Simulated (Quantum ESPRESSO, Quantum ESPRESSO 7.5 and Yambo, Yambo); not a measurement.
# Quasiparticle gap of Diamond (Fd-3m, 2 atoms a cell) in Yambo

Wanted: ground state, empty states, screening and self-energy for Diamond (Fd-3m, 2 atoms a cell).

Program: Quantum ESPRESSO 7.5 and Yambo 5.3.0. Level of theory: PBE and many-body steps on it, plane waves. Results are calculated unless marked as measured.

**The experiments to reproduce.**

- Gap 5.47 eV: experimental band gap used as input; bulk crystal (quoted in “Enhanced Electron Emission Performance and Air‐Surface Stability in ScO‐Terminated Diamond for Thermionic Energy Converters”, 2024, pmc:11600692).

- Gap 5.5 eV: band gap, experimental literature value; bulk crystal (quoted in “Fermi level pinning by defects can explain the large reported carbon 1s binding energy variations in diamond”, 2019, arxiv:1902.02958).

Report form: the programs' logs are mostly left out.

## 1. The structure

The structure is cubic, space group Fd-3m (No. 227). Conventional cell: a = 3.567 Å, b = 3.567 Å, c = 3.567 Å, α = 90.00°, β = 90.00°, γ = 90.00°. Nearest to C lie 4 C at 1.54 Å.

Coordinates:

```cif
data_structure
_symmetry_space_group_name_H-M 'Fd-3m:1'
_symmetry_Int_Tables_number 227
_cell_length_a 3.5667
_cell_length_b 3.5667
_cell_length_c 3.5667
_cell_angle_alpha 90.000
_cell_angle_beta 90.000
_cell_angle_gamma 90.000
_cell_volume 45.37
loop_
_atom_site_label
_atom_site_type_symbol
_atom_site_symmetry_multiplicity
_atom_site_Wyckoff_symbol
_atom_site_fract_x
_atom_site_fract_y
_atom_site_fract_z
_atom_site_occupancy
C1 C 8 b 0.00000 0.00000 0.50000 1
```

The cell and positions come from the Crystallography Open Database and are kept as given unless a step says otherwise.

## 2. Ground state

This step: Quantum ESPRESSO 7.5; DFT, PBE, plane waves, norm-conserving pseudopotentials.

The ground-state density comes first.

File pw.in:

```
&control
  calculation = 'scf'
  prefix = 'x'
  outdir = 'o'
  pseudo_dir = 'pseudo'
/
&system
  ibrav = 0
  nat = 2
  ntyp = 1
  ecutwfc = 74.0
  nbnd = 9
  force_symmorphic = .true.
/
&electrons
  conv_thr = 1e-10
  electron_maxstep = 80
  mixing_beta = 0.5
/
ATOMIC_SPECIES
  C 12.011 C.upf
CELL_PARAMETERS angstrom
  -0.0000000000 1.7833700000 1.7833700000
  1.7833700000 -0.0000000000 1.7833700000
  1.7833700000 1.7833700000 0.0000000000
ATOMIC_POSITIONS crystal
  C 0.0000000000 0.0000000000 0.0000000000
  C 0.2500000000 0.2500000000 0.2500000000
K_POINTS automatic
  10 10 10 0 0 0
```

Started as:

```sh
> OMP_NUM_THREADS=1 mpirun -n 4 pw.x -nk 4 -in pw.in > pw.out
```

Elapsed: 2.1 s, on 4 MPI ranks of Arm Neoverse V1, shared host; peak memory 0.17 GiB.

This step gave:

```
total energy               : -327.5613 eV
gap                        : 4.229 eV
k of the valence top       : 0, 0, 0
k of the conduction bottom : 0, 0.4, 0.4
least direct gap           : 5.626 eV
```

The gap is indirect, with the least direct gap 1.40 eV higher.

## 3. Bands along the symmetry lines

The cheap functional maps the bands first; the places of the edges decide which points the dearer methods must see.

File pw.in:

```
&control
  calculation = 'bands'
  prefix = 'x'
  outdir = 'o'
  pseudo_dir = 'pseudo'
/
&system
  ibrav = 0
  nat = 2
  ntyp = 1
  ecutwfc = 74.0
  nbnd = 10
  force_symmorphic = .true.
/
&electrons
  conv_thr = 1e-9
  electron_maxstep = 80
  diago_full_acc = .true.
  diago_thr_init = 5e-6
/
ATOMIC_SPECIES
  C 12.011 C.upf
CELL_PARAMETERS angstrom
  -0.0000000000 1.7833700000 1.7833700000
  1.7833700000 -0.0000000000 1.7833700000
  1.7833700000 1.7833700000 0.0000000000
ATOMIC_POSITIONS crystal
  C 0.0000000000 0.0000000000 0.0000000000
  C 0.2500000000 0.2500000000 0.2500000000
K_POINTS crystal
  50
  0.00000000 0.00000000 0.00000000 1
  0.06250000 0.00000000 0.06250000 1
  0.12500000 0.00000000 0.12500000 1
  0.18750000 0.00000000 0.18750000 1
  0.25000000 0.00000000 0.25000000 1
  0.31250000 0.00000000 0.31250000 1
  0.37500000 0.00000000 0.37500000 1
  0.43750000 0.00000000 0.43750000 1
  0.50000000 0.00000000 0.50000000 1
  0.51562500 0.03125000 0.51562500 1
  0.53125000 0.06250000 0.53125000 1
  0.54687500 0.09375000 0.54687500 1
  0.56250000 0.12500000 0.56250000 1
  0.57812500 0.15625000 0.57812500 1
  0.59375000 0.18750000 0.59375000 1
  0.60937500 0.21875000 0.60937500 1
  0.62500000 0.25000000 0.62500000 1
  0.37500000 0.37500000 0.75000000 1
  0.32812500 0.32812500 0.65625000 1
  0.28125000 0.28125000 0.56250000 1
  0.23437500 0.23437500 0.46875000 1
  0.18750000 0.18750000 0.37500000 1
  0.14062500 0.14062500 0.28125000 1
  0.09375000 0.09375000 0.18750000 1
  0.04687500 0.04687500 0.09375000 1
  0.00000000 0.00000000 0.00000000 1
  0.06250000 0.06250000 0.06250000 1
  0.12500000 0.12500000 0.12500000 1
  0.18750000 0.18750000 0.18750000 1
  0.25000000 0.25000000 0.25000000 1
  0.31250000 0.31250000 0.31250000 1
  0.37500000 0.37500000 0.37500000 1
  0.43750000 0.43750000 0.43750000 1
  0.50000000 0.50000000 0.50000000 1
  0.50000000 0.46875000 0.53125000 1
  0.50000000 0.43750000 0.56250000 1
  0.50000000 0.40625000 0.59375000 1
  0.50000000 0.37500000 0.62500000 1
  0.50000000 0.34375000 0.65625000 1
  0.50000000 0.31250000 0.68750000 1
  0.50000000 0.28125000 0.71875000 1
  0.50000000 0.25000000 0.75000000 1
  0.50000000 0.21875000 0.71875000 1
  0.50000000 0.18750000 0.68750000 1
  0.50000000 0.15625000 0.65625000 1
  0.50000000 0.12500000 0.62500000 1
  0.50000000 0.09375000 0.59375000 1
  0.50000000 0.06250000 0.56250000 1
  0.50000000 0.03125000 0.53125000 1
  0.50000000 0.00000000 0.50000000 1
```

Run time: 1.2 s. Hardware: 4 MPI ranks; peak memory 0.05 GiB; 4.6 s of CPU time.

This step gave:

```
gap                        : 4.190 eV
k of the valence top       : 0, 0, 0
k of the conduction bottom : 0.375, 0, 0.375
least direct gap           : 5.626 eV
```

The gap is 4.190 eV, −0.039 eV from the run before at this level.

Electronic bands along the path, in eV, zero at the top of the highest filled band; v1 is the highest filled band, c1 the lowest empty one:

```csv
point,v4,v3,v2,v1,c1,c2,c3,c4
Γ,-21.49,0.00,0.00,0.00,5.63,5.63,5.63,13.33
halfway,-19.21,-4.52,-4.13,-4.13,4.49,10.32,11.62,11.62
X,-12.78,-12.78,-6.32,-6.32,4.83,4.83,16.82,16.82
halfway,-12.69,-12.52,-7.58,-6.08,5.06,6.73,16.13,16.47
U,-12.99,-11.74,-9.33,-5.38,5.74,10.80,14.39,15.64
jump to K,-12.99,-11.74,-9.33,-5.38,5.74,10.80,14.39,15.64
halfway,-18.93,-6.52,-5.57,-1.75,8.19,8.69,10.10,13.68
Γ,-21.49,0.00,0.00,0.00,5.63,5.63,5.63,13.33
halfway,-19.77,-6.60,-1.75,-1.75,7.83,7.83,8.19,14.64
L,-15.71,-13.39,-2.81,-2.81,8.52,8.52,8.89,15.71
halfway,-14.70,-12.38,-6.32,-4.70,8.36,9.50,13.08,14.89
W,-11.99,-11.99,-8.33,-8.33,10.68,10.68,12.35,12.35
halfway,-12.44,-12.44,-7.33,-7.33,6.93,6.93,15.58,15.58
X,-12.78,-12.78,-6.32,-6.32,4.83,4.83,16.82,16.82
```

## 4. Empty states on the mesh, 8×8×8 mesh, 76 bands

The sums over transitions need many empty states on a uniform mesh; this step solves for them.

File pw.in:

```
&control
  calculation = 'nscf'
  prefix = 'x'
  outdir = 'o'
  pseudo_dir = 'pseudo'
/
&system
  ibrav = 0
  nat = 2
  ntyp = 1
  ecutwfc = 74.0
  nbnd = 76
  force_symmorphic = .true.
/
&electrons
  conv_thr = 1e-9
  electron_maxstep = 80
  diago_full_acc = .true.
  diago_thr_init = 5e-6
/
ATOMIC_SPECIES
  C 12.011 C.upf
CELL_PARAMETERS angstrom
  -0.0000000000 1.7833700000 1.7833700000
  1.7833700000 -0.0000000000 1.7833700000
  1.7833700000 1.7833700000 0.0000000000
ATOMIC_POSITIONS crystal
  C 0.0000000000 0.0000000000 0.0000000000
  C 0.2500000000 0.2500000000 0.2500000000
K_POINTS automatic
  8 8 8 0 0 0
```

Wall time 4.2 s (4 MPI ranks); peak memory 0.18 GiB; 17 s of CPU time.

This step gave:

```yaml
gap: 4.190 eV
k_of_the_valence_top: 0, 0, 0
k_of_the_conduction_bottom: 0, 0.375, 0.375
least_direct_gap: 5.626 eV
k_points_computed: 29
lowest_point_of_the_top_converged_band_above_the_valence_top: 175.9299 eV
```

On this mesh the gap is 4.190 eV.

## 5. Conversion and set-up

This step: Yambo 5.3.0; conversion and set-up on PBE, plane waves, norm-conserving pseudopotentials.

The states are converted to the many-body program's format and the q mesh is built.

Started as:

```sh
> (cd o/x.save; p2y > p2y.log; mv SAVE ../..); yambo > setup.log
```

## 6. Screening and self-energy, 8×8×8 mesh, 76 bands, screening to 217.7 eV

G0W0 replaces the xc potential by the self-energy, built once from these orbitals. Only a window of levels is corrected, while the sums run over the empty bands that the input names.

This step: G0W0 on PBE, plane waves, norm-conserving pseudopotentials.

File gw3.in:

```
HF_and_locXC
gw0
dyson
ppa
em1d
rim_cut
RandQpts= 1000000
RandGvec= 1 RL
EXXRLvcs= 74 Ry
VXCRLvcs= 296 Ry
Chimod= "HARTREE"
% BndsRnXp
 1 | 76 |
%
NGsBlkXp= 16 Ry
% LongDrXp
 1 | 1 | 1 |
%
% GbndRnge
 1 | 76 |
%
DysSolver= "n"
ExtendOut
PPAPntXp= 27.21138 eV
% QPkrange
 1 | 1 | 3 | 6 |
 18 | 18 | 3 | 6 |
%
```

Started as:

```sh
> OMP_NUM_THREADS=1 mpirun -n 4 yambo -F gw3.in -J gw3 -C gw3 > gw3.log
```

This step gave:

- G0W0 gap on the points computed: 5.446 eV
- starting gap on the mesh: 4.190 eV
- k of the valence top: 0, 0, 0
- k of the conduction bottom: 0, 0.375, 0.375
- least direct G0W0 gap on the computed points: 7.366 eV
- Z at the valence top: 0.8309
- Z at the conduction bottom: 0.8412

The gap on the mesh goes from 4.19 eV to 5.45 eV, a correction of +1.26 eV. The start differs from the 4.23 eV found before because the two sample other k points.

Limits: finite bands, cutoff and mesh. v1 is the top filled band, c1 the lowest empty one. Levels before and after the correction, in eV, zero at the valence-band top of each column:

```csv
,conduction bottom,valence top
Kohn-Sham,4.19,0.00
G0W0,5.45,0.00
```

```csv
,level,energy (eV)
Kohn-Sham,Γ v2-v1,0.000
Kohn-Sham,Γ c1-c2,5.626
Kohn-Sham,(0 0.375 0.375) v2-v1,-5.754
Kohn-Sham,(0 0.375 0.375) c1,4.190
Kohn-Sham,(0 0.375 0.375) c2,6.803
G0W0,Γ v2-v1,0.000
G0W0,Γ c1-c2,7.366
G0W0,(0 0.375 0.375) v2-v1,-6.130
G0W0,(0 0.375 0.375) c1,5.446
G0W0,(0 0.375 0.375) c2,8.041
```

## 7. Where the time went

Times are wall times on the hardware named with each run, good to a factor of about two.

```csv
step,time,memory (GiB)
ground state,2.1 s,0.17
bands along the symmetry lines,1.2 s,0.05
empty states on the mesh,4.2 s,0.18
```

## 8. Outcome

| Property | Result |
| --- | --- |
| PBE gap | 4.19 eV, indirect |
| G0W0 gap on the mesh | 5.45 eV |
| GW settings | 8×8×8 mesh, 76 bands, screening to 217.7 eV, Godby-Needs plasmon pole |
| known limits | not at the basis limit |

In words: G0W0 moves the gap on the mesh from 4.19 eV to 5.45 eV (+1.26 eV), with Z of 0.83 and 0.84 at the edges. Only 2 of the mesh's irreducible points were corrected, so a valley elsewhere could overtake. The dearest step here is «screening and self-energy». Against experiment, by G0W0@PBE: the gap of 5.45 eV lies −0.02 eV from the measured 5.47 eV (kind not stated, quoted 2024); the gap of 5.45 eV lies −0.05 eV from the measured 5.5 eV (kind not stated, quoted 2019). The calculation has static nuclei and no excitons; a measured gap holds zero-point and thermal motion, which mostly lowers it. Bands and cutoff are finite, so the gap is not at the basis limit. The miss can reach some tenths of an eV and take either sign; the mesh is an error of its own. In the G0W0 run levels were corrected at 2 k points alone, so a gap called «on the mesh» is the least over those, and an edge elsewhere would be missed.

[Paths, hosts, dates, memory and timing lines, banners, echoed tables and standing remarks are left out of the program output.]

[Logs are printed without paths, hosts, clocks, repeated set-up lines and the standing remarks that a program may print on its own settings, such as how far it seeks lower states.]

[Runs of the session that timed out or met a known fault of the program may be left out.]

[Hosts, paths, dates, database ids (printed as entryN), source tags and the programs' standing remarks are cut or masked in the printed files.]
